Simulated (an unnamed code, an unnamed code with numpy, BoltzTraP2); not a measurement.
# SiC (Moissanite 3C): hole mobility, acoustic against temperature, fitted and tested on a withheld row

System: SiC (Moissanite 3C), 1 Si and 1 C in the cell, space group F-43m. Cell as run: a = 3.082, b = 3.082, c = 3.082 Å, angles 60.0, 60.0, 60.0°, 2 atoms. From the study “What limits the mobility in SiC (Moissanite 3C)”.

Method: DFT PBE, scalar-relativistic, plane waves, PAW (unnamed code). Settings shared by all rows: cutoff 420 eV. The relaxation-time mobilities include in-scattering, computed again from the inputs after a first pass without it. The continuum model cannot tell whether a carrier traps itself on a few atoms, as holes do in many halides and oxides. Two models stand side by side: the polaron model dresses the carrier and counts polar modes alone, while the relaxation-time model keeps the bare mass and adds acoustic and impurity scattering, so their mobilities need not agree. Hellwarth's formula also reads low where kT is well under the phonon energy, by about 3kT/2ħω. These are closed-form models on parabolic, isotropic bands, good for trends.

Models at n = N_ionised = 1e16 cm^-3; no intervalley or optical deformation scattering.

The table, with one value held back:

| temperature (K) | hole mobility, acoustic (cm²/Vs) |
| --- | --- |
| 100 | 2100 |
| 150 | 1140 |
| 200 | 743 |
| 300 | 404 |
| 400 | 263 |
| 500 | ? |
| 700 | 113 |

Q: What hole mobility, acoustic should the row at temperature = 500 K hold? Fit a suitable law to the other rows.

**Law.** Phonon-limited mobilities often follow a power of the temperature over a limited range, a straight line of ln μ against ln T. Only rows from 200 K up are used. In symbols, ln μ = c0 + c1 ln T, with hole mobility, acoustic in cm²/Vs.

**Fit.** Least squares on 4 rows: the means are 5.88617 for ln T and 5.72792 for ln μ; the sums about the means are Sxx = 0.832076 and Sxy = -1.25051. So c1 = Sxy/Sxx = -1.5029 and c0 = 5.72792 − c1 × 5.88617 = 14.574.

| temperature (K) | ln T | ln μ | computed | fit | computed − fit |
| --- | --- | --- | --- | --- | --- |
| 200 | 5.2983 | 6.6107 | 743 | 743.4 | -0.4 |
| 300 | 5.7038 | 6.0014 | 404 | 404.1 | -0.1 |
| 400 | 5.9915 | 5.5722 | 263 | 262.3 | 0.7 |
| 700 | 6.5511 | 4.7274 | 113 | 113.1 | -0.1 |

The exponent is c1 = -1.5, so μ goes as T^-1.5 over this range. This recovers the T^(−3/2) law that the deformation-potential formula has built in.

**Prediction.** At temperature = 500 K, ln T = 6.2146, the fit gives ln μ = 5.2341, so the law predicts 187.6 cm²/Vs. The computed value is 188 cm²/Vs, within one unit of its last digit of the prediction. The row lies between fitted rows, so this is an interpolation.

Wall times in the study that this comes from, which may hold more runs than are used here (PBE, SiC, 2 atoms), all on 4 threads of Intel Xeon 6975P-C (Granite Rapids), shared host:

| program | run | k-mesh | cutoff | dense mesh | runs | wall time |
| --- | --- | --- | --- | --- | --- | --- |
| unnamed code | SCF | 8×8×8 | 420 eV | – | 1 | 0.19 s |
| unnamed code | SCF | 10×10×10 | 420 eV | – | 1 | 0.27 s |
| unnamed code | SCF, dense-mesh levels and bands, from a saved state | 10×10×10 | 420 eV | 24×24×24 | 1 | 1 s |
| unnamed code | SCF and states at listed k-points, from a saved state | 10×10×10 | 420 eV | – | 1 | 0.44 s |
| BoltzTraP2 | BoltzTraP2 interpolation and integration | – | – | 24×24×24 | 1 | 10 s |
| unnamed code | SCF and states at listed k-points | 8×8×8 | 420 eV | – | 4 | 0.26 to 0.37 s each |
| unnamed code | relaxation of atoms and states at listed k-points | 8×8×8 | 420 eV | – | 2 | 1 to 1.1 s each |
| unnamed code | DFPT phonons | 10×10×10 | 420 eV | – | 1 | 3.7 s |

[Hosts, paths, dates, database ids (printed as entryN), source tags and the programs' standing remarks are cut or masked in the printed files.]
